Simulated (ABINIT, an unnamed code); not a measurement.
# Ba2H6Ru (Fm-3m): Bethe-Salpeter spectra with ABINIT, part 3 of 3

Aim: the absorption spectrum of Ba2H6Ru (Fm-3m) with electron-hole interaction, and what each part of the kernel does.

ABINIT 10.8.3 and the unnamed code; LDA and many-body steps on it, plane waves. Known limits of the many-body steps: not at the basis limit; no spin polarisation; d states lean on the start; no spin-orbit coupling; coarse k mesh; bindings not settled in the k mesh.

So far. Step 7 (Beyond Tamm-Dancoff): The lowest state lies at 1.740 eV, 1.010 eV under the direct gap. Step 8 (Dielectric constant by perturbation theory): The field response gives a mean ε∞ of 4.60, which the model screening below takes as its input.

## Step 10: Two recursion steps

Level of this step: Bethe-Salpeter equation on LDA with a scissors shift, plane waves, norm-conserving pseudopotentials (ABINIT).

run.abi

```
acell 3*1.0 Angstrom
rprim 
  -0.000000000000 4.033653720000 4.033653720000
  4.033653720000 -0.000000000000 4.033653720000
  4.033653720000 4.033653720000 -0.000000000000
ntypat 3
znucl 56 1 44
natom 9
typat 1 1 2 2 2 2 2 2 3
xred 
  0.750000000000 0.750000000000 0.750000000000
  0.250000000000 0.250000000000 0.250000000000
  0.785767060000 0.785767060000 0.214232940000
  0.214232940000 0.785767060000 0.214232940000
  0.785767060000 0.214232940000 0.214232940000
  0.214232940000 0.214232940000 0.785767060000
  0.785767060000 0.214232940000 0.785767060000
  0.214232940000 0.785767060000 0.785767060000
  0.000000000000 0.000000000000 0.000000000000
pp_dirpath "pseudos"
pseudos "Ba.upf, H.upf, Ru.upf"
ecut 40
ngkpt 2 2 2
nshiftk 1
shiftk 0 0 0
kptopt 1
chksymbreak 0
istwfk *1
occopt 1
irdwfk 1
optdriver 99
bs_calctype 1
mbpt_sciss 0.842 eV
bs_loband 17
nband 24
bs_exchange_term 1
bs_coulomb_term 11
bs_coupling 0
bs_algorithm 2
bs_freq_mesh 0 6 0.05 eV
zcut 0.15 eV
ecuteps 3.6
ecutwfn 20
inclvkb 2
irdscr 1
bs_haydock_niter 2
indata_prefix "in"
outdata_prefix "out"
tmpdata_prefix "tmp"
```

Started as:

```
$ OMP_NUM_THREADS=1 mpirun -n 4 abinit run.abi > log
```

Numbers of over 12 decimals in the logs are rounded to 6 here.

The log of the run:

```text
.Version 10.8.3 of ABINIT. v10.8.2 released Aug 2026.

 Symmetries : space group Fm -3 m (#225); Bravais cF (face-center cubic)
[... echo of the input left out ...]
== DATASET  1 ==================================================================
-   mpi_nproc: 4, omp_nthreads: 1 (-1 if OMP is not activated)

--- !DatasetInfo
iteration_state: {dtset: 1, }
dimensions: {natom: 9, nkpt: 3, mband: 24, nsppol: 1, nspinor: 1, nspden: 1, mpw: 3812, }
cutoff_energies: {ecut:  20.0, pawecutdg:  -1.0, }
electrons: {nelect:   4.20000000E+01, charge:   0.00000000E+00, occopt:   1.00000000E+00, tsmear:   1.00000000E-02, }

 Exciton: Calculation of dielectric properties by solving the Bethe-Salpeter equation
 in frequency domain and reciprocal space on a transitions basis set.
 Based on a program developed by L. Reining, V. Olevano, F. Sottile,
 S. Albrecht, and G. Onida. Incorporated in ABINIT by M. Giantomassi.

.Using double precision arithmetic ; gwpc =  8

[... cell and pseudopotentials left out ...]
--------------------------------------------------------------------------------

 ==== K-mesh for the wavefunctions ====
 Number of points in the irreducible wedge :     3
[... list of points left out ...]
 Together with 48 symmetry operations and time-reversal symmetry
 yields     8 points in the full Brillouin Zone.

 ==== Q-mesh for the screening function ====
 Number of points in the irreducible wedge :     3
[... list of points left out ...]
 Together with 48 symmetry operations and time-reversal symmetry
 yields     8 points in the full Brillouin Zone.

 vcoul_init : cutoff-mode = AUXILIARY_FUNCTION
 q-points for optical limit:   1
     1)      0.000010    0.000020    0.000030
 setmesh: FFT mesh size selected  =    32x   32x   32
[...]
q = (  1.400835  0.000000  0.000000) [r.l.u.]
 q = (  0.000000  1.400835  0.000000) [r.l.u.]
 q = (  0.000000  0.000000  1.400835) [r.l.u.]
 q = (  0.000000  1.213159  1.213159) [r.l.u.]
 q = (  1.213159  0.000000  1.213159) [r.l.u.]
 q = (  1.213159  1.213159  0.000000) [r.l.u.]
 Number of electrons calculated from density =   41.9919; Expected =   42.0000
 average of density, n =  0.047407
 r_s =    1.7140
 omega_plasma =   21.0028 [eV]

. Writing resonant excitonic Hamiltonian on file out_BSR; file size=   0.00 [Gb].
 Writing KS-RPA macroscopic dielectric function without local fields to file: out_RPA_NLF_MDF
 Writing GW-RPA macroscopic dielectric function without local fields to file: out_GW_NLF_MDF
 WARNING: Haydock algorithm did not converge within   2.00E-02 after 2 iterations.
 WARNING: Haydock algorithm did not converge within   2.00E-02 after 2 iterations.
 WARNING: Haydock algorithm did not converge within   2.00E-02 after 2 iterations.
 WARNING: Haydock algorithm did not converge within   2.00E-02 after 2 iterations.
 WARNING: Haydock algorithm did not converge within   2.00E-02 after 2 iterations.
 WARNING: Haydock algorithm did not converge within   2.00E-02 after 2 iterations.
 Writing EXC Macroscopic dielectric function to file: out_EXC_MDF

 Macroscopic dielectric function:
 omega [eV] <KS_RPA_nlf>  <GW_RPA_nlf>  <BSE>
   0.0000   2.4094   0.0000   2.1510   0.0000   1.8330   0.0000
   0.0500   2.4097   0.0017   2.1512   0.0008   1.8327  -0.0015
   0.1000   2.4105   0.0033   2.1516   0.0017   1.8320  -0.0030
[...]
0.4000   2.4272   0.0137   2.1600   0.0069   1.8166  -0.0132
   0.4500   2.4321   0.0156   2.1625   0.0078   1.8120  -0.0153

== END DATASET(S) ==============================================================
================================================================================

 -outvars: echo values of variables after computation  --------
           etotal      0.0000000000E+00
            nband          24
             nkpt           3
          spgroup         225
 [... the other variables as echoed above ...]

 Calculation completed.
```

The run ended normally, though the input holds a fault or crude settings.

The fault put into this input: two recursion steps.

## Step 11: The runs together

```csv
run,mesh,transitions,broadening (eV),direct gap (eV),lowest state (eV),binding (eV),mesh cell's term (eV),tallest peak (eV),height
excitons,2×2×2,648,0.15,2.750,1.741,1.009,0.864,4.65,11.2
triplet (no exchange term),2×2×2,288,0.15,2.750,1.716,1.033,0.864,-,-
beyond Tamm-Dancoff,2×2×2,288,0.15,2.750,1.740,1.010,0.864,4.65,10.0
model screening,2×2×2,648,0.15,2.750,-,-,0.875,4.65,10.7
```

## Step 12: Outcome

* excitons: lowest state 1.741 eV (not settled in the k mesh)
* triplet (no exchange term): lowest state 1.716 eV (not settled in the k mesh)
* beyond Tamm-Dancoff: lowest state 1.740 eV (not settled in the k mesh)
* model screening: tallest peak 4.7 eV

**Reading.** On the 2×2×2 mesh the lowest exciton lies at 1.741 eV, 1.009 eV below the direct gap; one cell of the mesh carries a screened Coulomb term of 0.86 eV, so this binding is not shown settled. That state is dark or weak; the first strong one lies at 2.660 eV. Bindings below are those of the lowest state. Triplet (no exchange term), against «excitons (2×2×2)»: the lowest state moves by −0.024 eV (keys changed: bs_loband, nband, bs_exchange_term and bs_freq_mesh). Triplets are dark. Beyond Tamm-Dancoff, against «excitons (2×2×2)»: the lowest state stays within 0.01 eV (keys changed: bs_loband, nband, bs_coupling and bs_freq_mesh). Model screening, against «excitons (2×2×2)»: the tallest peak stays (keys changed: bs_coulomb_term, bs_algorithm, irdscr, mdf_epsinf, irdden, bs_haydock_niter and bs_haydock_tol). For «beyond Tamm-Dancoff» the program prints the energy to 0.01 eV alone, so further digits and smaller shifts mean nothing. A rigid shift treats all transitions alike. In the G0W0 table the openings from the upper filled bands to the empty bands at the same k run from +0.80 to +1.07 eV (median +1.07), where the shift is +0.84 eV, so peaks stand off by such differences. Lines within a few meV of each other can be one level split by numerical noise, or distinct levels. Screening is static and electronic alone, and only transitions inside the band window count. The 2×2×2 mesh is coarse for this cell, which bears on the long-range parts of exchange and screening. The runs have no spin polarisation. For a closed low-spin shell that is the natural state; where a d or f shell is open it is a constraint, and the gap is then not the crystal's own. With d states at the gap, one-shot GW leans hard on its start. The many-body steps are scalar-relativistic: spin-orbit coupling is not in them.

[Paths, hosts, dates, memory and timing lines, banners, echoed tables and standing remarks are left out of the program output.]

[Logs are printed without paths, hosts, clocks, repeated set-up lines and the standing remarks that a program may print on its own settings, such as how far it seeks lower states.]

[Runs of the session that timed out or met a known fault of the program may be left out.]

[Hosts, paths, dates, database ids (printed as entryN), source tags and the programs' standing remarks are cut or masked in the printed files.]

[G0W0 gaps are taken among the corrected bands and points alone; a level outside them can change the order at an edge.]

[Where the unnamed code stands beside ABINIT at settings called matched, ABINIT's density can come from a denser mesh and the files from another edition; pairs whose starting gaps differed by over 0.03 eV were left out, so agreement reads better than it is.]
